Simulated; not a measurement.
**C (Fd-3m): Cu_C, q = −1**

How does the lattice of C (Fd-3m) respond to Cu_C at charge −1, and which states lie at the filling edge? The model is a cell of 128 host atoms with 1 C taken out and 1 Cu put in.

Main program and level: unnamed code; plane-wave PAW DFT, PBEsol; relaxation and single points of a defect supercell at fixed charge in a uniform background.

### Step 1. The starting structure

The cell holds 128 atoms: 127 C and 1 Cu. Cell: a = 10.052 Å, b = 10.052 Å, c = 10.052 Å, α = 60.0°, β = 60.0°, γ = 60.0°. It derives from C (space group Fd-3m). Nearest the centre at fractional (0.500, 0.500, 0.500): Cu85 at 0.00 Å, C86 at 1.54 Å, C54 at 1.54 Å, C78 at 1.54 Å, C84 at 1.54 Å, C53 at 2.51 Å, C55 at 2.51 Å, C83 at 2.51 Å. The cell carries charge −1.

The host's dielectric constants go in as inputs: 5.87 for the electrons alone, 5.87 with the ions, from a response run on this crystal (DFPT, PBEsol) at that run's own cell.

The cell's shortest repeat is 10.1 Å.

### Step 2. Geometry, PBEsol

Each atom starts 0.05 Å or so off its site in a random direction: a symmetric start keeps its symmetry, and would miss off-centre moves and Jahn–Teller distortions. Forces are taken at one point at (¼, ¼, ¼). The cell holds 1 electron more than the neutral one, with a uniform background that keeps it neutral on the whole.

qm1.relax/input.yaml reads:

```yaml
crystal:
  lattice:
    - [0.0, 1.77688093, 1.77688093]
    - [1.77688093, 0.0, 1.77688093]
    - [1.77688093, 1.77688093, 0.0]
  atoms:
    - { symbol: C, position: [0.0, 0.0, 0.0] }
    - { symbol: C, position: [0.25, 0.25, 0.25] }
  supercell: [4, 4, 4]
  defects: [{ substitution: { at: 84, symbol: Cu } }]
total_charge: -1
basis:
  ecutwfc: 420
  xc_grid: 2
hamiltonian:
  xc: pbesol
  pseudopotentials: { kind: paw, paw: { folder: soft_1 }, xc_functional: pbe }
kpoints:
  mp_grid: { grid: [1, 1, 1], shift: [0.25, 0.25, 0.25] }
scf:
  occupations: { method: fixed }
  max_iter: 80
output:
  forces: true
  charged_corrections: { epsilon: 5.87, static_epsilon: 5.87 }
relax:
  f_tol: 0.02
  max_steps: 80
  random_displacement: { amplitude: 0.05, seed: 9247 }
checkpoint:
  write: "../qm1.relax.run"
  compress: false
  write_wavefunctions: true
  write_every: 100000
```

On the command line:

```bash
dft run input.yaml --threads 4 --pin off --max-ram 15073MiB --backend cpu --events-out ev --progress --plain --runs-dir out
```

Numbers of over 12 decimals in the logs are rounded to 6 here.

What it wrote:

```text
[... repeated set-up lines and file paths are left out, and long positions are rounded to six places ...]
Engine: dft, aarch64-unknown-linux-gnu
Pseudopotentials: kind: paw
Pseudopotential: C, paw, valence charge 4, recommended cutoff 420 eV (normal), soft_1/C.paw
Pseudopotential: Cu, paw, valence charge 19, recommended cutoff 420 eV (normal), soft_1/Cu.paw
Functional definition: PBEsol
  exchange = pbesol_x
  correlation = pbesol_c
Crystal: 128 atoms, lattice volume = 718.100 Å³
Basis set: ecut = 420 eV, 14163 PW (Γ), exchange–correlation on 144×144×144 points (8 copies of the dense FFT grid, shifted against one another)
Bands: 392, of which v1, the nominal top of the filled ones, is band 264 counted from 1 (263 counted from 0)
Symmetry: 1 space group operations
k-points: 1
Non-local potential: C, projectors of the file, l = 0: 2, l = 1: 2, l = 2: 1
Non-local potential: Cu, projectors of the file, l = 0: 3, l = 1: 2, l = 2: 3, l = 3: 1
PAW form: soft (Blöchl's): semilocal exchange-correlation on the pseudo side does not see the compensation charge
PAW frozen core: C, regenerated for the run's functional, and the local potential with it (the file was generated under x = pbe(κ = 0.804, μ = 0.219515), c = pbe(β = 0.066725))
PAW frozen core: Cu, regenerated for the run's functional, and the local potential with it (the file was generated under x = pbe(κ = 0.804, μ = 0.219515), c = pbe(β = 0.066725))
PAW one-centre angular grid: C, 110 points (default); XC on 64 Gauss nodes
PAW one-centre angular grid: Cu, 590 points (default); XC on 64 Gauss nodes
Initial density: superposition of atomic densities (chi_scale 0.1, normalization cell, long waves kept (reshape's long-wave potential 0.34 eV rms))
Initial wavefunctions: pseudopotential atomic-orbital guess
Functional: x = pbesol(κ = 0.804, μ = 0.123457), c = pbesol(β = 0.046)
SCF iter   1: F=—  HF=-37914.638871 eV  |F-HF|=—  |Δ(HF+E_count)|=         —  Δρ=1.42e-1  dr2=1.22e2  ethr=3.10e-3  ⟨swp⟩=5.0  Hψ=1323  notcnv=0  defer=119
preconditioner: auto → Resta (q_TF=auto, 2.592 Å⁻¹)  ε∞=4.4  [insulator: Δε(μ)=0.126 eV  Ē_g=17.156 eV  n_scr=180 (ndim 8)  ℏωp=31.6 eV  f_vac=0.000  ε∞_Penn≈4.4]
SCF iter   2: F=—  HF=-37884.937195 eV  |F-HF|=—  |Δ(HF+E_count)|=    2.97e1  Δρ=8.11e-2  dr2=3.40e1  ethr=3.10e-3  ⟨swp⟩=3.0  Hψ=671  notcnv=0  defer=123
SCF iter   3: F=—  HF=-37881.433592 eV  |F-HF|=—  |Δ(HF+E_count)|=    3.50e0  Δρ=7.29e-2  dr2=3.09e1  ethr=3.10e-3  ⟨swp⟩=4.0  Hψ=1071  notcnv=0  defer=121
SCF iter   4: F=—  HF=-37873.343894 eV  |F-HF|=—  |Δ(HF+E_count)|=    8.09e0  Δρ=2.16e-2  dr2=2.83e0  ethr=3.10e-3  ⟨swp⟩=5.0  Hψ=733  notcnv=0  defer=121
SCF iter   5: F=—  HF=-37872.727026 eV  |F-HF|=—  |Δ(HF+E_count)|=   6.17e-1  Δρ=1.62e-2  dr2=1.87e0  ethr=5.37e-4  ⟨swp⟩=3.0  Hψ=667  notcnv=0  defer=126
SCF iter   6: F=—  HF=-37872.830098 eV  |F-HF|=—  |Δ(HF+E_count)|=   1.03e-1  Δρ=1.19e-2  dr2=1.16e0  ethr=3.54e-4  ⟨swp⟩=3.0  Hψ=404  notcnv=0  defer=122
SCF iter   7: F=—  HF=-37872.757271 eV  |F-HF|=—  |Δ(HF+E_count)|=   7.28e-2  Δρ=1.08e-2  dr2=9.78e-1  ethr=2.20e-4  ⟨swp⟩=2.0  Hψ=274  notcnv=0  defer=121
SCF iter   8: F=—  HF=-37872.749323 eV  |F-HF|=—  |Δ(HF+E_count)|=   7.95e-3  Δρ=1.03e-2  dr2=8.67e-1  ethr=1.85e-4  ⟨swp⟩=2.0  Hψ=274  notcnv=0  defer=121
SCF iter   9: F=—  HF=-37872.759616 eV  |F-HF|=—  |Δ(HF+E_count)|=   1.03e-2  Δρ=1.18e-2  dr2=1.20e0  ethr=1.64e-4  ⟨swp⟩=2.0  Hψ=274  notcnv=0  defer=121
SCF iter  10: F=—  HF=-37872.707596 eV  |F-HF|=—  |Δ(HF+E_count)|=   5.20e-2  Δρ=7.49e-3  dr2=4.83e-1  ethr=1.64e-4  ⟨swp⟩=1.0  Hψ=400  notcnv=0  defer=121
SCF iter  11: F=—  HF=-37872.736994 eV  |F-HF|=—  |Δ(HF+E_count)|=   2.94e-2  Δρ=9.71e-3  dr2=7.95e-1  ethr=9.16e-5  ⟨swp⟩=2.0  Hψ=272  notcnv=0  defer=121
SCF iter  12: F=—  HF=-37872.714240 eV  |F-HF|=—  |Δ(HF+E_count)|=   2.28e-2  Δρ=8.25e-3  dr2=5.55e-1  ethr=9.16e-5  ⟨swp⟩=2.0  Hψ=272  notcnv=0  defer=121
SCF iter  13: F=—  HF=-37872.696990 eV  |F-HF|=—  |Δ(HF+E_count)|=   1.73e-2  Δρ=4.81e-3  dr2=1.96e-1  ethr=9.16e-5  ⟨swp⟩=1.0  Hψ=271  notcnv=0  defer=121
SCF iter  14: F=—  HF=-37872.695651 eV  |F-HF|=—  |Δ(HF+E_count)|=   1.34e-3  Δρ=4.12e-3  dr2=1.46e-1  ethr=3.72e-5  ⟨swp⟩=1.0  Hψ=271  notcnv=0  defer=121
SCF iter  15: F=—  HF=-37872.694276 eV  |F-HF|=—  |Δ(HF+E_count)|=   1.37e-3  Δρ=2.22e-3  dr2=3.97e-2  ethr=2.77e-5  ⟨swp⟩=1.0  Hψ=271  notcnv=0  defer=121
SCF iter  16: F=—  HF=-37872.694168 eV  |F-HF|=—  |Δ(HF+E_count)|=   1.08e-4  Δρ=2.26e-3  dr2=4.42e-2  ethr=7.53e-6  ⟨swp⟩=1.0  Hψ=271  notcnv=0  defer=121
SCF iter  17: F=—  HF=-37872.693585 eV  |F-HF|=—  |Δ(HF+E_count)|=   5.83e-4  Δρ=4.47e-4  dr2=1.76e-3  ethr=7.53e-6  ⟨swp⟩=1.0  Hψ=271  notcnv=0  defer=121
SCF iter  18: F=—  HF=-37872.692851 eV  |F-HF|=—  |Δ(HF+E_count)|=   7.34e-4  Δρ=9.90e-4  dr2=8.55e-3  ethr=3.34e-7  ⟨swp⟩=2.0  Hψ=281  notcnv=0  defer=121
SCF iter  19: F=—  HF=-37872.692751 eV  |F-HF|=—  |Δ(HF+E_count)|=   1.00e-4  Δρ=6.52e-5  dr2=3.63e-5  ethr=3.34e-7  ⟨swp⟩=1.0  Hψ=271  notcnv=0  defer=121
SCF iter  20: F=-37872.692743 eV  HF=-37872.692748 eV  |F-HF|=4.96e-6  |Δ(HF+E_count)|=   3.03e-6  Δρ=3.38e-5  dr2=6.06e-6  ethr=1.89e-9  ⟨swp⟩=3.0  Hψ=1043  notcnv=0
SCF 1 converged in 20 iterations: F = -37872.692743 eV  dr2 = 6.06e-6
  greatest PAW one-centre occupation: 0.999 electrons in one spin orbital (limit 2), on the Cu atom at site 84 (counted from 0), in its partial waves of l = 0
relax step   1: F+E_penalty+E_count = -37872.69274275 eV  Δ(F+E_penalty+E_count) = +0.000e0 eV  max|allowed force component| = 1.309e1 eV/Å  Δτ_max = 0.0000 Å  (20 SCF iters, dr2 threshold 1.00e-5 eV, accepted)
[... the SCF cycles and remarks between the steps are left out from here to the last step ...]
relax step   2: F+E_penalty+E_count = -37883.22042203 eV  Δ(F+E_penalty+E_count) = -1.053e1 eV  max|allowed force component| = 6.027e0 eV/Å  Δτ_max = 0.1359 Å  (18 SCF iters, dr2 threshold 1.00e-4 eV, accepted)
relax step   3: F+E_penalty+E_count = -37886.62052078 eV  Δ(F+E_penalty+E_count) = -3.400e0 eV  max|allowed force component| = 1.280e0 eV/Å  Δτ_max = 0.1979 Å  (15 SCF iters, dr2 threshold 1.00e-4 eV, accepted)
relax step   4: F+E_penalty+E_count = -37886.76293534 eV  Δ(F+E_penalty+E_count) = -1.424e-1 eV  max|allowed force component| = 7.989e-1 eV/Å  Δτ_max = 0.0964 Å  (9 SCF iters, dr2 threshold 1.00e-4 eV, accepted)
relax step   5: F+E_penalty+E_count = -37885.38849056 eV  Δ(F+E_penalty+E_count) = +1.374e0 eV  max|allowed force component| = 6.183e0 eV/Å  Δτ_max = 0.2000 Å  (7 SCF iters, dr2 threshold 3.99e-5 eV, rejected (line search))
relax step   6: F+E_penalty+E_count = -37886.84053305 eV  Δ(F+E_penalty+E_count) = -7.760e-2 eV  max|allowed force component| = 3.787e-1 eV/Å  Δτ_max = 0.0439 Å  (11 SCF iters, accepted)
relax step   7: F+E_penalty+E_count = -37886.85055085 eV  Δ(F+E_penalty+E_count) = -1.002e-2 eV  max|allowed force component| = 7.370e-2 eV/Å  Δτ_max = 0.0145 Å  (6 SCF iters, dr2 threshold 3.22e-5 eV, accepted)
relax step   8: F+E_penalty+E_count = -37886.85120190 eV  Δ(F+E_penalty+E_count) = -6.510e-4 eV  max|allowed force component| = 3.649e-2 eV/Å  Δτ_max = 0.0032 Å  (7 SCF iters, accepted)
SCF iter   1: F=—  HF=-37886.852050 eV  |F-HF|=—  |Δ(HF+E_count)|=         —  Δρ=1.81e-4  dr2=2.89e-4  ethr=1.42e-7  ⟨swp⟩=5.0  Hψ=724  notcnv=0  defer=121
SCF iter   2: F=—  HF=-37886.852050 eV  |F-HF|=—  |Δ(HF+E_count)|=   2.83e-7  Δρ=1.86e-4  dr2=3.74e-4  ethr=5.48e-8  ⟨swp⟩=2.0  Hψ=453  notcnv=0  defer=121
SCF iter   3: F=—  HF=-37886.852031 eV  |F-HF|=—  |Δ(HF+E_count)|=   1.92e-5  Δρ=4.81e-5  dr2=9.24e-6  ethr=5.48e-8  ⟨swp⟩=2.0  Hψ=325  notcnv=0  defer=121
SCF iter   4: F=—  HF=-37886.851320 eV  |F-HF|=—  |Δ(HF+E_count)|=   7.11e-4  Δρ=1.58e-5  dr2=2.25e-6  ethr=1.75e-9  ⟨swp⟩=2.0  Hψ=534  notcnv=0  defer=121
SCF iter   5: F=—  HF=-37886.851320 eV  |F-HF|=—  |Δ(HF+E_count)|=   2.64e-7  Δρ=4.69e-6  dr2=1.73e-7  ethr=4.26e-10  ⟨swp⟩=2.0  Hψ=324  notcnv=0  defer=121
SCF iter   6: F=-37886.851320 eV  HF=-37886.851320 eV  |F-HF|=3.90e-8  |Δ(HF+E_count)|=   1.93e-8  Δρ=2.43e-6  dr2=4.62e-8  ethr=1.89e-11  ⟨swp⟩=4.0  Hψ=978  notcnv=0
SCF 9 converged in 6 iterations: F = -37886.851320 eV  dr2 = 4.62e-8
relax step   9: F+E_penalty+E_count = -37886.85131983 eV  Δ(F+E_penalty+E_count) = -1.179e-4 eV  max|allowed force component| = 1.449e-2 eV/Å  Δτ_max = 0.0011 Å  (6 SCF iters, accepted)
NSCF: frozen V_eff on 1 k-points
the band table was solved once a step of the walk had ended and its energy, with any forces and stress, was formed, with the checks that follow a solve (1793 applications of the Hamiltonian). They found nothing against the state; [...]
SCF converged after 6 iterations
Free energy (F): -37886.851320 eV
Harris-Foulkes:  -37886.851320 eV  (|F-HF|=3.90e-8)
Internal energy: -37886.851320 eV  (E = F + TS)
E sigma→0 (E₀):  -37886.851320 eV
Fermi energy:    15.672227 eV
--- Per-component energies (eV) ---
  E_band       = 1950.057028
  E_kinetic    = 11773.454447
  E_local      = -13436.847569  (includes V_loc(G=0)·N_el)
  E_nonlocal   = 3810.124288
  E_hartree    = 4560.947407
  E_xc         = -6120.227637
  E_vxc        = -7587.971556  (∫ρ·V_xc dr)
  E_paw        = -13982.087884  (= ΣΔE_a)
  E_vpaw       = -1730.611218  (= ΣTr[D̂ρ^β])
  E_aug_tail   = 0.003577  (compensation charges beyond the density's cutoff)
  E_ewald      = -24495.103912
  E_core_change = 2.885964  (= ΣΔE_core)
  E_smearing   = -0.000000  (= −TS)
  E_closure    = -0.000000  (closes the sum)
  E_deformation_potential = -22.004275  (in the stress; not in F)
  Σ components = -37886.851320   (vs F -37886.851320, Δ=0.00e0)
--- Forces (eV/Å), atoms counted from 1 ---
  atom   1  C      0.00032725    -0.00002241     0.00011278
  atom   2  C      0.00054796    -0.00038588    -0.00042160
  [... 50 atoms left out ...]
  atom  53  C     -0.00133671     0.00002059     0.00316547
  atom  54  C     -0.00612245     0.00684693    -0.01448719
  atom  55  C     -0.00179740    -0.00262812     0.00082570
  [... 5 atoms left out ...]
  atom  61  C     -0.00218138     0.00179765     0.00690949
  [... 16 atoms left out ...]
  atom  78  C      0.00525850    -0.00512778     0.00134683
  atom  79  C     -0.00128464    -0.00050209     0.00151387
  [... 4 atoms left out ...]
  atom  84  C     -0.00922210     0.00802753     0.00030199
  atom  85  Cu     0.01431614    -0.01281237     0.01088803
  atom  86  C     -0.00748219     0.00614271     0.00084234
  atom  87  C     -0.00089933    -0.00018157    -0.00118550
  [... 41 atoms left out ...]
  max |Σ_I F_I| component: 5.81e-5 eV/Å
--- Charged-cell corrections in eV (Makov–Payne, q = -1.000 e, ε = 5.870) ---
  F (periodic)     = -37886.851320  (uncorrected; the corrections below are reported, never added to it)
  E_corr1          = +0.395605  (monopole, q²α_M/2εL)
  F Makov-Payne    = -37886.455715  (F + E_corr1; no measured alignment; for a localised charge, not one spread in a band: unchecked)
  no potential alignment in this run, which stands beside a crystal: run the host's input off dft write-host-input, and read the two finished runs by dft place-levels (neither reads a slab, a wire or a sheet, whose cell leaves a vacuum)
--- Band table (eV) ---
  k-point 0: bands = ["-98.2662", "-55.9625", "-55.9320", "-55.5222", [... 384 left out ...] "24.6110", "24.6255", "24.6389", "24.6823"]
--- Relaxed structure (9 steps of the walk, 8 accepted, 0 SCFs on fresh bases) ---
  F+E_penalty+E_count = -37886.85131983 eV   max|allowed force component| = 1.449e-2 eV/Å
  atoms:
    - { symbol: C, position: [-0.000219, 0.000315, 0.000328] }
    - { symbol: C, position: [0.061887, 0.063122, 0.063132] }
    [... 50 atoms left out ...]
    - { symbol: C, position: [0.242441, 0.500731, 0.500734] }
    - { symbol: C, position: [0.285646, 0.567294, 0.567176] }
    - { symbol: C, position: [0.248412, 0.498962, 0.749598] }
    [... 5 atoms left out ...]
    - { symbol: C, position: [0.248363, 0.749633, 0.498957] }
    [... 16 atoms left out ...]
    - { symbol: C, position: [0.566717, 0.284899, 0.580302] }
    - { symbol: C, position: [0.500792, 0.241855, 0.756931] }
    [... 4 atoms left out ...]
    - { symbol: C, position: [0.566591, 0.580292, 0.285108] }
    - { symbol: Cu, position: [0.501235, 0.500191, 0.500435] }
    - { symbol: C, position: [0.579204, 0.569048, 0.569010] }
    - { symbol: C, position: [0.503797, 0.499911, 0.750203] }
    [... 41 atoms left out ...]
```

Elapsed: 2.9 min, on 4 threads of Arm Neoverse V1, shared host; peak memory 2 GiB; 11 min of CPU time.

Step by step:

| step | energy less that of the first step (eV) | largest force component (eV/Å) |
| --- | --- | --- |
| 1 | 0.0000 | 13.0911 |
| 2 | -10.5277 | 6.0270 |
| 3 | -13.9278 | 1.2797 |
| 4 | -14.0702 | 0.7989 |
| 5 | -12.6957 | 6.1828 |
| 6 | -14.1478 | 0.3787 |
| 7 | -14.1578 | 0.0737 |
| 8 | -14.1585 | 0.0365 |
| 9 | -14.1586 | 0.0145 |

Relaxation step 5 was tried and not accepted.

The atoms that moved most (Å, from the sites as typed, ahead of the random displacement, the mean shift of all atoms taken out):

| atom | dx | dy | dz | length |
| --- | --- | --- | --- | --- |
| C86 | 0.088 | 0.164 | 0.164 | 0.248 |
| C78 | -0.075 | 0.155 | -0.168 | 0.240 |
| C84 | -0.073 | -0.167 | 0.154 | 0.239 |
| C54 | 0.062 | -0.159 | -0.158 | 0.233 |
| C79 | -0.014 | 0.053 | -0.054 | 0.077 |
| C91 | -0.014 | -0.053 | 0.053 | 0.077 |
| C117 | 0.017 | 0.050 | 0.050 | 0.072 |
| C53 | 0.005 | -0.050 | -0.050 | 0.071 |

The largest force component ends at 0.0145 eV/Å, within the tolerance of 0.02 eV/Å. The energy fell by 14.16 eV, counted from the randomly displaced start.

Neighbours of Cu85 at the end:

| atom | distance (Å) |
| --- | --- |
| C78 | 1.768 |
| C86 | 1.769 |
| C84 | 1.769 |
| C54 | 1.771 |
| C109 | 2.512 |
| C115 | 2.512 |
| C87 | 2.522 |
| C55 | 2.523 |
| C93 | 2.523 |
| C61 | 2.525 |
| C77 | 2.534 |
| C83 | 2.535 |
| C117 | 2.569 |

(Part 1 of 2 ends here.)

[Logs are printed without paths, hosts, clocks, repeated set-up lines and the standing remarks that a program may print on its own settings, such as how far it seeks lower states.]

[Hosts, paths, dates, database ids (printed as entryN), source tags and the programs' standing remarks are cut or masked in the printed files.]

[A defect's name tells the site on which it was built; relaxed atoms can leave that site.]

[For some hosts the program warned that the k-mesh of the response run may be too coarse for force constants and the static dielectric constant; such warnings are not shown here.]
